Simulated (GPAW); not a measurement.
# RbCl: converging an optical spectrum

Which mesh, basis and number of bands does the spectrum of RbCl need?

Program: GPAW 26.7.0. Level of theory: DFT, PBE, plane-wave PAW (GPAW data sets), scalar-relativistic, RPA, optical limit. Results are calculated unless marked as measured.

The database entry behind the starting cell differs from later determinations by our own check (about 0.5 % short), so it need not match the best structure at ambient conditions.

### 1. The structure

It takes space group Fm-3m (No. 225, cubic). Conventional cell: a = 6.548 Å, b = 6.548 Å, c = 6.548 Å, α = 90.00°, β = 90.00°, γ = 90.00°. Nearest to Rb lie 6 Cl at 3.27 Å. Nearest to Cl lie 6 Rb at 3.27 Å. Farther neighbours and most contacts between anions are not listed.

### 2. Ground state

The self-consistent density comes first; it also tells whether there is a gap, which decides the occupations and the need for a Drude term.

Input file gs.py:

```python
from ase import Atoms
from ase.dft.bandgap import bandgap
from gpaw import GPAW, PW, FermiDirac

atoms = Atoms(['Rb', 'Cl'],
              cell=[[0.000000000000, 3.274000000000, 3.274000000000],
                    [3.274000000000, 0.000000000000, 3.274000000000],
                    [3.274000000000, 3.274000000000, 0.000000000000]],
              scaled_positions=[[0.000000000000, 0.000000000000, 0.000000000000],
                                [0.500000000000, 0.500000000000, 0.500000000000]],
              pbc=[True, True, True])
atoms.calc = GPAW(mode=PW(500), xc='PBE', kpts={'size': (6, 6, 6), 'gamma': True},
                  occupations=FermiDirac(0.05), maxiter=150, txt='gs.txt')
print('energy (eV)', atoms.get_potential_energy())
print('Fermi level (eV)', atoms.calc.get_fermi_level())
print('valence electrons', atoms.calc.get_number_of_electrons())
print('gap (eV)', bandgap(atoms.calc, output=None)[0])
print('direct gap (eV)', bandgap(atoms.calc, direct=True, output=None)[0])
atoms.calc.write('gs.gpw')
```

The run is started by

```console
> OMP_NUM_THREADS=1 python gs.py
```

Numbers of over 12 decimals in the logs are rounded to 6 here.

What it wrote:

```text
__  _  _
 | _ |_)|_||  |
 |__||  | ||/\| - 26.7.0

Versions:
  Python: 3.12.14
  ASE:    3.29.0
  Numpy:  2.5.5
  Scipy:  1.18.1
  Libxc:  7.0.0

Input parameters:
  mode=PW(ecut=500.0),
  kpts=MonkhorstPack(size=(6, 6, 6), gamma=True),
  maxiter=150,
  occupations=Occupations(name='fermi-dirac', width=0.05, fixmagmom=False),
  xc=XC(name='PBE')

Diagonalizing LCAO Hamiltonian
Converting LCAO to pw mode

[...]
|          1 |       -12.151 |     2.000 |
|          2 |        -8.082 |     2.000 |
[...]
|          7 |        -0.142 |     2.000 |
|          8 |         4.908 |     0.000 |

Gap: 5.050 eV
Transition (v -> c):
  (s=0, k=0, n=7, [0.00, 0.00, 0.00]) -> (s=0, k=0, n=8, [0.00, 0.00, 0.00])
No difference between direct/indirect transitions

--- standard output ---
energy (eV) -6.602089
Fermi level (eV) 1.753637
valence electrons 16.0
gap (eV) 5.050317
direct gap (eV) 5.050317
[key lines of the parts left out:]
Converged in 9 steps
Free energy:      -6.602089
dipole moment: (-25.069794, -25.069794, -25.069794)  # |e|*Ang
```

It took 5.2 s on 1 thread of Arm Neoverse V2, shared host; peak memory 0.14 GiB.

There is a gap, 5.05 eV on this mesh (points off the mesh can give less), so no carriers' term is needed.

### 3. Bands for the response

At the fixed density, many empty bands are solved on the mesh of the response, since the spectrum sums over them.

Input file nscf.py:

```python
from ase.dft.bandgap import bandgap
from gpaw import GPAW, FermiDirac

calc = GPAW('gs.gpw').fixed_density(kpts={'size': (9, 9, 9), 'gamma': True}, nbands=69, convergence={'bands': 63},
                                    occupations=FermiDirac(0.001), txt='nscf.txt')
print('gap (eV)', bandgap(calc, output=None)[0])
print('direct gap (eV)', bandgap(calc, direct=True, output=None)[0])
print('top band over the Fermi level (eV)', min(calc.get_eigenvalues(kpt=k)[62] for k in range(len(calc.get_ibz_k_points()))) - calc.get_fermi_level())
calc.write('full.gpw', mode='all')
```

The run is started by

```console
> OMP_NUM_THREADS=1 python nscf.py
```

What it wrote:

```text
Diagonalizing LCAO Hamiltonian
Converting LCAO to pw mode
convergence criteria:
- Maximum integral of absolute [eigenst]ate change: 4e-08 eV^2 / valence electron
maximum number of iterations: 150

SCF iterations
|iter     |      energy | eigst |  dens |
|iter:   1||             | +4.07 |       |
|iter:   2||             | +2.82 |       |
|iter:   3||             | +1.59 |       |
[...]
|iter:  17||             | -6.96 |       |
|iter:  18||             | -7.32 |       |
|iter:  19||             | -7.55c|       |
SCF steps: 19
  __  _  _
 | _ |_)|_||  |
 |__||  | ||/\| - 26.7.0

Versions:
  Python: 3.12.14
  ASE:    3.29.0
  Numpy:  2.5.5
  Scipy:  1.18.1
  Libxc:  7.0.0

Input parameters:
  mode=PW(ecut=500.0),
  convergence={'bands': 63},
  gpts=array([24, 24, 24]),
  kpts=MonkhorstPack(size=(9, 9, 9), gamma=True),
  maxiter=150,
  nbands=69,
  occupations=Occupations(name='fermi-dirac', width=0.001, fixmagmom=False),
  parallel={},
  xc=XC(name='PBE')

--- standard output ---
gap (eV) 5.050317
direct gap (eV) 5.050317
top band over the Fermi level (eV) 44.058043
```

The job ended after 2.1 min (1 thread; peak memory 0.23 GiB).

### 4. Dielectric function, RPA

Local fields let the induced charge screen the field inside the cell, which as a rule lowers ε, most along directions where the density is uneven.

Input file df.py:

```python
from gpaw.response.df import DielectricFunction

df = DielectricFunction('full.gpw', frequencies={'type': 'nonlinear', 'domega0': 0.03, 'omega2': 8},
                        ecut=60,
                        eta=0.15,
                        nbands=63,
                        txt='df.txt')
for direction in ['x']:
    df.get_dielectric_function(xc='RPA', direction=direction, filename=f'df_{direction}.csv')
```

The run is started by

```console
> OMP_NUM_THREADS=1 python df.py
```

What it wrote:

```text
Using integrator: PointIntegrator
NonLinearFrequencyDescriptor(from 0.000 to 72.254 eV, 509 points)
Nonperiodic BCs:  [False False False]
Using integrator: PointIntegrator
NonLinearFrequencyDescriptor(from 0.000 to 72.254 eV, 509 points)
Nonperiodic BCs:  [False False False]

Calculating chi0 body with:
    Ground state adapter containing:
    Number of spins: 1
    Number of kpoints: 729
    Number of irreducible kpoints: 35
    Number of completely occupied states: 8
    Number of partially occupied states: 8

    Linear response parametrization:
    q_c: [0.0, 0.0, 0.0]
[...]
Calculating chi0 optical extensions with:
    Ground state adapter containing:
    Number of spins: 1
    Number of kpoints: 729
    Number of irreducible kpoints: 35
    Number of completely occupied states: 8
    Number of partially occupied states: 8

    Linear response parametrization:
    Number of frequency points: 509
    Planewave cutoff: 60.0
    Number of bands: 63
    Number of planewaves: 65
    Broadening (eta): 0.15
Integrating chi0 head and wings.

Symmetries of q_c:
    Direct symmetries (Uq -> q): 48
    Indirect symmetries (TUq -> q): 0
In total 48 allowed symmetries.

35 groups of equivalent kpoints. 95.198903% reduction.

Integral kind: spectral function wings
```

Elapsed: 12 s, on 1 thread; peak memory 0.31 GiB.

Values under the direct gap are tails of Lorentzian lines. The Im ε, E ∥ x by photon energy; read off at these points:

```
photon energy (eV)  Im ε, E ∥ x
              0.00            0
              0.50      0.00182
              1.00      0.00373
              1.50      0.00583
              2.00      0.00827
              2.50       0.0113
              3.00       0.0152
              3.50       0.0207
              4.00       0.0296
              4.50       0.0481
              5.00        0.134
              5.50        0.439
              6.00        0.695
              6.50        0.799
              7.00         1.30
              7.50         1.61
              7.91         2.22
              8.00         2.18
              8.50         1.56
              9.00        0.820
              9.50         1.19
             10.00         2.12
             10.10         2.26
             10.50         2.10
             10.74         2.43
             11.00         2.01
             11.50         1.38
             12.00        0.902
             12.50        0.742
             13.00        0.692
             13.50        0.655
             14.00        0.674
             14.50        0.561
```

### 5. K-mesh of the sum at mesh points

A plain sum over mesh points converges slowly, because sharp features of the joint density of states are sampled at few places.

df.py: that of step 4 with these lines changed.

```diff
@@ -5,3 +5,3 @@
                         eta=0.15,
-                        nbands=63,
+                        nbands=43,
                         txt='df.txt')
```

Each run of this series follows a band step on its own mesh, and only the first axis is run.

| k-mesh of the sum at mesh points | electronic dielectric constant ε∞, mean over x, y and z (by symmetry where fewer were run) | against the last (%) | curve against the last (%) | time | memory (GiB) |
| --- | --- | --- | --- | --- | --- |
| 4×4×4 | 2.198 | +0.00 | 26.1 | 21 s | 0.29 |
| 5×5×5 | 2.196 | -0.10 | 20.5 | 25 s | 0.29 |
| 6×6×6 | 2.195 | -0.12 | 15.1 | 37 s | 0.29 |
| 9×9×9 | 2.198 | +0.00 | 0.0 | 2.3 min | 0.31 |

The curve's departure is the area between Im ε of a run and of the last, over the area under the last, as far as both reach. Times are for 1 thread of Arm Neoverse V2, shared host, the bands' step included.

The Im ε has structure finer than the step of the table below, so its rows give means over 0.25 eV, whole bins alone (the curve runs from 0 to 15.0 eV). Peaks (eV: height): 4×4×4 6.548: 2.34, 8.269: 3.08, 9.752: 2.14, 10.955: 3.21, 12.833: 1.12, 14.311: 0.826; 6×6×6 5.816: 0.997, 6.930: 1.61, 8.269: 2.26, 10.096: 2.81, 10.881: 2.80, 13.862: 0.941; 9×9×9 7.907: 2.22, 10.735: 2.43.

The runs together. The Im ε by photon energy; means over each step:

| photon energy (eV) | 4×4×4 | 6×6×6 | 9×9×9 |
| --- | --- | --- | --- |
| 0.25 | 9.2e-4 | 9.0e-4 | 9.0e-4 |
| 0.50 | 0.00184 | 0.00182 | 0.00182 |
| 0.75 | 0.00279 | 0.00275 | 0.00275 |
| 1.00 | 0.00378 | 0.00373 | 0.00373 |
| 1.25 | 0.00482 | 0.00475 | 0.00475 |
| 1.50 | 0.00593 | 0.00583 | 0.00583 |
| 1.75 | 0.00713 | 0.00700 | 0.00700 |
| 2.00 | 0.00844 | 0.00828 | 0.00828 |
| 2.25 | 0.00990 | 0.00969 | 0.00969 |
| 2.50 | 0.0116 | 0.0113 | 0.0113 |
| 2.75 | 0.0135 | 0.0131 | 0.0131 |
| 3.00 | 0.0157 | 0.0152 | 0.0152 |
| 3.25 | 0.0185 | 0.0177 | 0.0177 |
| 3.50 | 0.0219 | 0.0208 | 0.0208 |
| 3.75 | 0.0265 | 0.0247 | 0.0246 |
| 4.00 | 0.0331 | 0.0300 | 0.0297 |
| 4.25 | 0.0438 | 0.0376 | 0.0369 |
| 4.50 | 0.0664 | 0.0506 | 0.0485 |
| 4.75 | 0.142 | 0.0829 | 0.0720 |
| 5.00 | 0.395 | 0.175 | 0.134 |
| 5.25 | 0.256 | 0.174 | 0.280 |
| 5.50 | 0.144 | 0.290 | 0.425 |
| 5.75 | 0.168 | 0.809 | 0.433 |
| 6.00 | 0.299 | 0.643 | 0.674 |
| 6.25 | 0.843 | 0.462 | 0.697 |
| 6.50 | 2.02 | 0.759 | 0.833 |
| 6.75 | 1.23 | 1.17 | 1.13 |
| 7.00 | 0.865 | 1.50 | 1.26 |
| 7.25 | 1.04 | 1.39 | 1.30 |
| 7.50 | 1.43 | 1.30 | 1.59 |
| 7.75 | 1.45 | 1.88 | 1.86 |
| 8.00 | 1.58 | 2.04 | 2.15 |
| 8.25 | 2.78 | 2.15 | 1.92 |
| 8.50 | 1.98 | 1.57 | 1.54 |
| 8.75 | 0.967 | 0.970 | 1.05 |
| 9.00 | 0.936 | 0.991 | 0.838 |
| 9.25 | 0.720 | 0.849 | 0.924 |
| 9.50 | 1.20 | 0.885 | 1.19 |
| 9.75 | 1.99 | 1.56 | 1.65 |
| 10.00 | 1.78 | 2.60 | 2.11 |
| 10.25 | 1.79 | 2.32 | 2.13 |
| 10.50 | 1.66 | 1.63 | 2.13 |
| 10.75 | 2.47 | 2.17 | 2.36 |
| 11.00 | 2.87 | 2.50 | 2.05 |
| 11.25 | 1.80 | 1.80 | 1.99 |
| 11.50 | 1.30 | 1.43 | 1.42 |
| 11.75 | 1.15 | 1.10 | 1.07 |
| 12.00 | 0.953 | 0.831 | 0.901 |
| 12.25 | 0.848 | 0.832 | 0.779 |
| 12.50 | 0.719 | 0.874 | 0.742 |
| 12.75 | 0.978 | 0.682 | 0.717 |
| 13.00 | 0.736 | 0.532 | 0.691 |
| 13.25 | 0.359 | 0.538 | 0.665 |
| 13.50 | 0.352 | 0.708 | 0.668 |
| 13.75 | 0.455 | 0.877 | 0.743 |
| 14.00 | 0.703 | 0.767 | 0.670 |
| 14.25 | 0.805 | 0.481 | 0.519 |
| 14.50 | 0.625 | 0.481 | 0.541 |
| 14.75 | 0.515 | 0.598 | 0.552 |

Even the cheapest run, 4×4×4, lies within 1 % of the last. The curve still moves by 15 % between the last two runs.

### 6. Number of bands

Each empty band adds transitions at higher energy and a little to the static response.

df.py: that of step 5 with these lines changed.

```diff
@@ -5,3 +5,3 @@
                         eta=0.15,
-                        nbands=43,
+                        nbands=12,
                         txt='df.txt')
```

The other runs of the series differ from it in this setting alone.

| number of bands | electronic dielectric constant ε∞, mean over x, y and z (by symmetry where fewer were run) | against the last (%) | time | memory (GiB) |
| --- | --- | --- | --- | --- |
| 12 bands | 1.873 | -14.80 | 2.2 min | 0.28 |
| 16 bands | 2.134 | -2.91 | 2.2 min | 0.28 |
| 24 bands | 2.186 | -0.56 | 2.2 min | 0.29 |
| 41 bands | 2.195 | -0.15 | 2.3 min | 0.3 |
| 63 bands | 2.198 | +0.00 | 2.3 min | 0.31 |

Times are for 1 thread of Arm Neoverse V2, shared host, the bands' step included.

The runs together. The Im ε by photon energy; read off at these points:

| photon energy (eV) | 12 bands | 24 bands | 63 bands |
| --- | --- | --- | --- |
| 0.0 | 0 | 0 | 0 |
| 0.1 | 3.4e-4 | 3.6e-4 | 3.6e-4 |
| 0.2 | 6.8e-4 | 7.2e-4 | 7.2e-4 |
| 0.3 | 0.00103 | 0.00108 | 0.00108 |
| 0.4 | 0.00137 | 0.00144 | 0.00145 |
| 0.5 | 0.00172 | 0.00181 | 0.00182 |
| 0.6 | 0.00207 | 0.00218 | 0.00219 |
| 0.7 | 0.00243 | 0.00255 | 0.00256 |
| 0.8 | 0.00279 | 0.00293 | 0.00294 |
| 0.9 | 0.00316 | 0.00331 | 0.00333 |
| 1.0 | 0.00353 | 0.00370 | 0.00373 |
| 1.1 | 0.00391 | 0.00410 | 0.00413 |
| 1.2 | 0.00430 | 0.00451 | 0.00454 |
| 1.3 | 0.00471 | 0.00493 | 0.00496 |
| 1.4 | 0.00512 | 0.00536 | 0.00539 |
| 1.5 | 0.00554 | 0.00580 | 0.00583 |
| 1.6 | 0.00598 | 0.00625 | 0.00628 |
| 1.7 | 0.00643 | 0.00672 | 0.00676 |
| 1.8 | 0.00690 | 0.00720 | 0.00724 |
| 1.9 | 0.00738 | 0.00770 | 0.00775 |
| 2.0 | 0.00789 | 0.00823 | 0.00827 |
| 2.1 | 0.00842 | 0.00877 | 0.00882 |
| 2.2 | 0.00897 | 0.00934 | 0.00939 |
| 2.3 | 0.00955 | 0.00993 | 0.00998 |
| 2.4 | 0.0102 | 0.0106 | 0.0106 |
| 2.5 | 0.0108 | 0.0112 | 0.0113 |
| 2.6 | 0.0115 | 0.0119 | 0.0120 |
| 2.7 | 0.0122 | 0.0126 | 0.0127 |
| 2.8 | 0.0130 | 0.0134 | 0.0135 |
| 2.9 | 0.0138 | 0.0142 | 0.0143 |
| 3.0 | 0.0146 | 0.0151 | 0.0152 |
| 3.1 | 0.0156 | 0.0160 | 0.0161 |
| 3.2 | 0.0166 | 0.0171 | 0.0171 |
| 3.3 | 0.0176 | 0.0182 | 0.0182 |
| 3.4 | 0.0188 | 0.0193 | 0.0194 |
| 3.5 | 0.0201 | 0.0206 | 0.0207 |
| 3.6 | 0.0215 | 0.0221 | 0.0221 |
| 3.7 | 0.0231 | 0.0236 | 0.0237 |
| 3.8 | 0.0248 | 0.0254 | 0.0255 |
| 3.9 | 0.0268 | 0.0273 | 0.0274 |

From 24 bands on, the result stays within 1 % of the last run, at 96 % of its time.

### 7. Local-field cutoff

This series holds local fields. The dielectric matrix grows with this cutoff, and its cost grows faster.

Input file df.py:

```python
from gpaw.response.df import DielectricFunction

df = DielectricFunction('full.gpw', frequencies={'type': 'nonlinear', 'domega0': 0.03, 'omega2': 8},
                        ecut=10,
                        eta=0.15,
                        nbands=63,
                        txt='df.txt')
for direction in ['x']:
    df.get_dielectric_function(xc='RPA', direction=direction, filename=f'df_{direction}.csv')
```

The other runs of the series differ from it in this setting alone.

```csv
local-field cutoff,"electronic dielectric constant ε∞, mean over x, y and z (by symmetry where fewer were run)",against the last (%),main peak (eV),curve against the last (%),time,memory (GiB)
10 eV,2.602,+18.64,9.97,46.2,2.3 min,0.22
20 eV,2.254,+2.77,10.68,7.7,2.3 min,0.22
40 eV,2.201,+0.35,10.70,2.5,2.3 min,0.27
60 eV,2.198,+0.23,10.71,1.7,2.3 min,0.31
100 eV,2.195,+0.06,10.72,0.3,2.4 min,0.87
150 eV,2.193,+0.00,10.72,0.0,2.7 min,2
```

Times are for 1 thread of Arm Neoverse V2, shared host, the bands' step included.

The runs together. Table of Im ε by photon energy; read off at these points:

```csv
photon energy (eV),10 eV,60 eV,150 eV
0.00,0,0,0
0.50,0.00255,0.00182,0.00179
1.00,0.00521,0.00373,0.00368
1.50,0.00815,0.00583,0.00575
2.00,0.0115,0.00827,0.00815
2.50,0.0157,0.0113,0.0111
3.00,0.0210,0.0152,0.0149
3.50,0.0285,0.0207,0.0204
4.00,0.0402,0.0296,0.0290
4.50,0.0632,0.0481,0.0469
5.00,0.162,0.134,0.130
5.50,0.501,0.439,0.423
6.00,0.841,0.695,0.666
6.50,1.17,0.799,0.772
7.00,1.94,1.30,1.26
7.50,2.49,1.61,1.56
7.91,3.10,2.22,2.19
8.00,2.92,2.18,2.18
8.50,1.92,1.56,1.60
9.00,1.30,0.820,0.826
9.50,2.36,1.19,1.17
10.00,3.70,2.12,2.08
10.50,3.23,2.10,2.10
10.74,2.74,2.43,2.44
11.00,2.10,2.01,2.02
11.50,1.10,1.38,1.42
12.00,0.881,0.902,0.924
12.50,0.977,0.742,0.759
13.00,0.922,0.692,0.704
13.50,1.07,0.655,0.662
13.69,1.20,0.745,0.747
14.00,0.992,0.674,0.677
14.50,1.28,0.561,0.563
```

From 40 eV on, the result stays within 1 % of the last run, at 85 % of its time. The whole curve is within 5 % from 40 eV on. The first run holds no local fields at all, since the cutoff lies under the shortest reciprocal vector.

### 8. Outcome

```
k-mesh of the sum at mesh points : 4×4×4 (2.198, 21 s)
number of bands                  : 24 bands (2.186, 2.2 min)
local-field cutoff               : 40 eV (2.201, 2.3 min)
```

**Reading.** Settings that hold the static response within 1 %: local-field cutoff: 40 eV; number of bands: 24 bands; k-mesh of the sum at mesh points: 4×4×4. The static response is most sensitive to the local-field cutoff, where the cheapest run is off by 18.6 %. For the whole curve within 5 %: local-field cutoff: 40 eV. Converging each setting alone doesn't prove that they hold together. Convergence concerns the numerics only. Excitons and phonon-assisted transitions are missing; PBE gaps are as a rule too small, which pulls the onset down and ε∞ up. The sum runs over mesh points, so small or evenly spaced maxima can still be ripples of the mesh.

[Machine, clock and banner lines and Python warnings are left out of the logs.]

[Logs are printed without paths, hosts, clocks, repeated set-up lines and the standing remarks that a program may print on its own settings, such as how far it seeks lower states.]

[Hosts, paths, dates, database ids (printed as entryN), source tags and the programs' standing remarks are cut or masked in the printed files.]
